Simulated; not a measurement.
# AgBr (Fm-3m): phonons and vibrational spectra, part 3 of 3

Task: relax AgBr (Fm-3m), then find its harmonic phonons.

DFT PBE, scalar-relativistic, plane waves, PAW.

So far. Step 3 (Relaxing to small forces for the phonons): The forces vanish by symmetry and the pressure is 0.002 GPa, within the tolerances set. The cell now holds 24.91 Å³/atom. Step 4 (Zone-centre response): Before it was imposed, the acoustic sum rule was missed by 1.4e-4 eV/Å² and the charge sum rule by 1.8e-4 e. Small misses are needed for a sound result but don't prove that mesh and cutoff are converged. The lowest optical mode is real, 67.7 cm⁻¹. The relaxed cell has a = 5.841 Å (conventional setting).

The database entry behind the starting cell differs from later determinations by our own check (about 0.6 % short of the room-temperature cell), so it need not match the best structure at ambient conditions.

**5. Phonons on a q mesh (continued)**

Interpolated from a 4×4×4 q mesh, with the LO-TO term (at Γ the limit along the path; where Γ stands inside the path, tables give the limit on arrival). The phonon branches at the labelled points (cm⁻¹):

| point | branch 1 | branch 2 | branch 3 | branch 4 | branch 5 | branch 6 |
| --- | --- | --- | --- | --- | --- | --- |
| Γ | 0 | 0 | 0 | 68 | 68 | 115 |
| halfway | 24 | 24 | 68 | 80 | 80 | 100 |
| X | 30 | 30 | 45 | 92 | 92 | 115 |
| halfway | 34 | 41 | 44 | 87 | 95 | 114 |
| U | 38 | 42 | 59 | 75 | 102 | 109 |
| jump to K | 38 | 42 | 59 | 75 | 102 | 109 |
| halfway | 21 | 29 | 53 | 70 | 83 | 111 |
| Γ | 0 | 0 | 0 | 68 | 68 | 115 |
| halfway | 24 | 24 | 60 | 60 | 62 | 118 |
| L | 14 | 14 | 55 | 55 | 89 | 119 |
| halfway | 37 | 48 | 59 | 73 | 82 | 115 |
| W | 39 | 39 | 66 | 81 | 104 | 104 |
| halfway | 34 | 44 | 49 | 88 | 95 | 112 |
| X | 30 | 30 | 45 | 92 | 92 | 115 |

The phonon branches as a text plot (rows in cm⁻¹):

```
    117 |*           **             *******************        **
    112 | **      ***  ****     ****                   **   ***
    107 |   *    *         *****                         * *
    102 |    ****        ** *                            ***
     97 |              **    **                         *   **
     92 |         *****                                       ***
     87 |        *     *       *                ****   *     **
     82 |      **       *       *              *    ***   ***
     77 |    **          ** **** *            *          *
     72 |  **                   * ***        *        **
     67 |**    **          *         ******          *  ***
     62 |    **  *               *  *      **       *  *   *
     57 |         **     ** ***  ***         **** *****     *
     52 |                      **          *     ***         *
     47 |   *       **  *         **                 ***
     42 |             ******              *         *   ** ******
     37 |               *******                       ********
     32 |  *        ****    *  *    *              * *        ***
     27 |       ****         ** *        *          *
     22 |    ***                ****       ****   **
     17 | * *                  *  ****    *    ** *
     12 |  *                        *   **       *
      7 | *                          *  *
      2 |*                            **
         Γ           X  U|K            Γ         L        W     X
```

The phonon density of states has structure finer than the step of the table below, so its rows give means over 5 cm⁻¹, whole bins alone (the curve runs from 0.5 to 120 cm⁻¹). Peaks (cm⁻¹: height): 38.5: 0.104, 43.5: 0.0820, 54.5: 0.142, 74.5: 0.106, 81.5: 0.0765, 111.5: 0.116.

Tetrahedra on a 20×20×20 mesh, mean over bins of 1 cm-1. Interpolated from a 4×4×4 q mesh. Table of phonon density of states by wavenumber; means over each step:

| wavenumber (cm⁻¹) | phonon density of states (1/cm⁻¹/cell) |
| --- | --- |
| 5 | 4.3e-4 |
| 10 | 0.00213 |
| 15 | 0.00723 |
| 20 | 0.0264 |
| 25 | 0.0520 |
| 30 | 0.0704 |
| 35 | 0.0910 |
| 40 | 0.0732 |
| 45 | 0.0695 |
| 50 | 0.0298 |
| 55 | 0.0979 |
| 60 | 0.0658 |
| 65 | 0.0603 |
| 70 | 0.0612 |
| 75 | 0.0860 |
| 80 | 0.0644 |
| 85 | 0.0507 |
| 90 | 0.0365 |
| 95 | 0.0311 |
| 100 | 0.0226 |
| 105 | 0.0179 |
| 110 | 0.0957 |
| 115 | 0.0725 |

Phonopy on the run's constants, 17x17x17 mesh, Gaussian sigma 2.0 cm-1. Interpolated from a 4×4×4 q mesh. The partial phonon density of states by wavenumber; read off at these points; values in 1/cm⁻¹/cell:

| wavenumber (cm⁻¹) | Ag | Br |
| --- | --- | --- |
| -5.00 | 0 | 0 |
| -2.50 | 3.3e-5 | 2.3e-5 |
| 0.00 | 7.0e-5 | 5.0e-5 |
| 2.50 | 6.0e-5 | 4.9e-5 |
| 5.00 | 3.1e-4 | 2.3e-4 |
| 7.50 | 7.7e-4 | 5.8e-4 |
| 10.00 | 0.00112 | 9.4e-4 |
| 12.50 | 0.00222 | 0.00276 |
| 15.00 | 0.00343 | 0.00680 |
| 17.50 | 0.00548 | 0.0114 |
| 20.00 | 0.00858 | 0.0155 |
| 22.50 | 0.0135 | 0.0248 |
| 25.00 | 0.0201 | 0.0348 |
| 25.90 | 0.0226 | 0.0352 |
| 27.50 | 0.0278 | 0.0323 |
| 30.00 | 0.0390 | 0.0299 |
| 32.50 | 0.0498 | 0.0312 |
| 35.00 | 0.0557 | 0.0316 |
| 36.70 | 0.0576 | 0.0321 |
| 37.50 | 0.0574 | 0.0316 |
| 40.00 | 0.0506 | 0.0255 |
| 42.50 | 0.0479 | 0.0201 |
| 45.00 | 0.0483 | 0.0169 |
| 47.50 | 0.0406 | 0.0119 |
| 50.00 | 0.0346 | 0.00691 |
| 52.50 | 0.0553 | 0.00920 |
| 55.00 | 0.0716 | 0.0170 |
| 57.50 | 0.0560 | 0.0227 |
| 60.00 | 0.0418 | 0.0244 |
| 62.50 | 0.0365 | 0.0240 |
| 65.00 | 0.0371 | 0.0232 |
| 67.50 | 0.0358 | 0.0226 |
| 70.00 | 0.0390 | 0.0250 |
| 72.50 | 0.0487 | 0.0276 |
| 74.40 | 0.0521 | 0.0289 |
| 75.00 | 0.0516 | 0.0295 |
| 77.50 | 0.0443 | 0.0317 |
| 80.00 | 0.0357 | 0.0305 |
| 82.50 | 0.0287 | 0.0295 |
| 85.00 | 0.0198 | 0.0286 |
| 87.50 | 0.0137 | 0.0299 |
| 90.00 | 0.00914 | 0.0292 |
| 92.50 | 0.00658 | 0.0264 |
| 95.00 | 0.00556 | 0.0252 |
| 97.50 | 0.00447 | 0.0225 |
| 100.00 | 0.00329 | 0.0190 |
| 102.50 | 0.00246 | 0.0163 |
| 105.00 | 0.00274 | 0.0222 |
| 107.50 | 0.00561 | 0.0484 |
| 110.00 | 0.00968 | 0.0765 |
| 111.30 | 0.0111 | 0.0823 |
| 112.50 | 0.0115 | 0.0799 |
| 115.00 | 0.00937 | 0.0626 |
| 117.50 | 0.00508 | 0.0410 |
| 120.00 | 0.00155 | 0.0157 |
| 122.50 | 1.9e-4 | 0.00227 |
| 125.00 | 6.7e-6 | 9.0e-5 |
| 127.50 | 0 | 0 |

Second derivatives of the energy by pair, one row for each kind of neighbour of each atom listed. Each entry sums the pair over the periodic images of the supercell that the q mesh stands for, and in a polar crystal it holds the long-range dipole part too. Force constants by pair, by row:

| atom | neighbour | distance (Å) | third of the trace (eV/Å²) | along the pair's line (eV/Å²) |
| --- | --- | --- | --- | --- |
| Ag1 | itself | 0 | 1.456 | – |
| Ag1 | Br | 2.92 | -0.1894 | -0.5184 |
| Ag1 | Ag | 4.13 | -0.0016 | -0.1867 |
| Ag1 | Br | 5.058 | -0.005 | 0.0618 |
| Ag1 | Ag | 5.841 | -0.0647 | -0.2005 |
| Ag1 | Br | 6.53 | 0.0107 | 0.062 |
| Ag1 | Ag | 7.154 | -0.0031 | -0.0285 |
| Br2 | itself | 0 | 1.962 | – |
| Br2 | Ag | 2.92 | -0.1894 | -0.5184 |
| Br2 | Br | 4.13 | -0.0923 | -0.5367 |
| Br2 | Ag | 5.058 | -0.005 | 0.0618 |
| Br2 | Br | 5.841 | 0.0577 | 0.067 |
| Br2 | Ag | 6.53 | 0.0107 | 0.062 |
| Br2 | Br | 7.154 | -0.007 | -0.034 |

Harmonic thermodynamic functions per atom, from the density of states. Interpolated from a 4×4×4 q mesh. Thermodynamic functions, by row:

| T (K) | F_vib (meV/atom) | S (J/mol-atom/K) | C_V (J/mol-atom/K) |
| --- | --- | --- | --- |
| 0 | 12.29 | 0 | 0 |
| 50 | 9.09 | 15.49 | 18.32 |
| 100 | -3 | 30.01 | 22.89 |
| 200 | -43.54 | 46.5 | 24.39 |
| 300 | -97.24 | 56.46 | 24.7 |
| 400 | -159.6 | 63.59 | 24.8 |
| 500 | -228.5 | 69.13 | 24.85 |
| 600 | -302.6 | 73.66 | 24.88 |
| 700 | -380.9 | 77.5 | 24.9 |
| 800 | -463 | 80.82 | 24.91 |
| 900 | -548.4 | 83.76 | 24.91 |
| 1000 | -636.5 | 86.38 | 24.92 |

Harmonic mean-square displacement, third of the trace. Interpolated from a 4×4×4 q mesh. Mean square displacements, by row:

| T (K) | Ag1 U_eq (Å²) | Br2 U_eq (Å²) |
| --- | --- | --- |
| 0 | 0.00323 | 0.00375 |
| 100 | 0.01182 | 0.01419 |
| 300 | 0.03448 | 0.04126 |
| 600 | 0.06878 | 0.08226 |

Symmetry leaves 8 wavevectors to solve. The lowest mode among them, the acoustic zeros apart, lies at q = (0, 0, -0.5) and is real, 14.3 cm⁻¹.

**6. Results**

- space group after relaxation (within 0.01 Å): Fm-3m
- volume per atom: 24.9 Å³
- gap on the k-mesh: 0.688 eV
- highest optical mode at the zone centre (no LO-TO term): 67.7 cm⁻¹
- top of the zone-centre spectrum with the field: 115 cm⁻¹
- lowest optical zone-centre mode: 67.7 cm⁻¹
- mean high-frequency dielectric constant: 5.92
- mean static dielectric constant: 17.1
- largest Born charge (third of the trace): 1.54 e
- lowest mode on the q mesh (acoustic modes at Γ apart): 14.3 cm⁻¹
- highest frequency on the path or at a solved wavevector: 119 cm⁻¹
- zero-point energy per atom: 12.3 meV
- heat capacity at 300 K: 24.7 J/(mol atoms K)
- vibrational entropy at 300 K: 56.5 J/(mol atoms K)
- Debye temperature (second moment): 134 K
- imaginary modes on the 4×4×4 q mesh: none

**Reading.** The structure is a minimum as far as tested: no mode is imaginary at the 8 irreducible wavevectors of the 4×4×4 mesh, and the softest away from the acoustic zeros lies at 14 cm⁻¹. Without the field, the optical modes at Γ form one degenerate level at 68 cm⁻¹. With the macroscopic field of the longitudinal modes the top of the zone-centre spectrum lies at 115 cm⁻¹, against 68 cm⁻¹ without it. Lattice motion raises the mean dielectric constant from 5.922 to 17.13. The strongest infrared line is at 68 cm⁻¹. These are harmonic frequencies at zero temperature: anharmonic shifts, linewidths and thermal expansion are left out.

Measured cost of this study's runs, whether or not they are used above (PBE, AgBr, 2 atoms, cutoff 420 eV), all on 4 threads of Arm Neoverse V2, shared host:

| run | k-mesh | q-mesh | runs | wall time |
| --- | --- | --- | --- | --- |
| SCF | 6×6×6 | – | 1 | 0.8 s |
| cell relaxation | 8×8×8 | – | 2 | 1.3 to 1.8 s each |
| DFPT phonons | 8×8×8 | – | 1 | 14 s |
| DFPT phonons | 8×8×8 | 4×4×4 | 1 | 87 s |
| DFPT phonons | 8×8×8 | 2×2×2 | 1 | 15 s |
| DFPT phonons | 9×9×9 | 3×3×3 | 1 | 54 s |
| DFPT phonons | 12×12×12 | 6×6×6 | 1 | 14 min |

[Logs are printed without paths, hosts, clocks, repeated set-up lines and the standing remarks that a program may print on its own settings, such as how far it seeks lower states.]

[Hosts, paths, dates, database ids (printed as entryN), source tags and the programs' standing remarks are cut or masked in the printed files.]
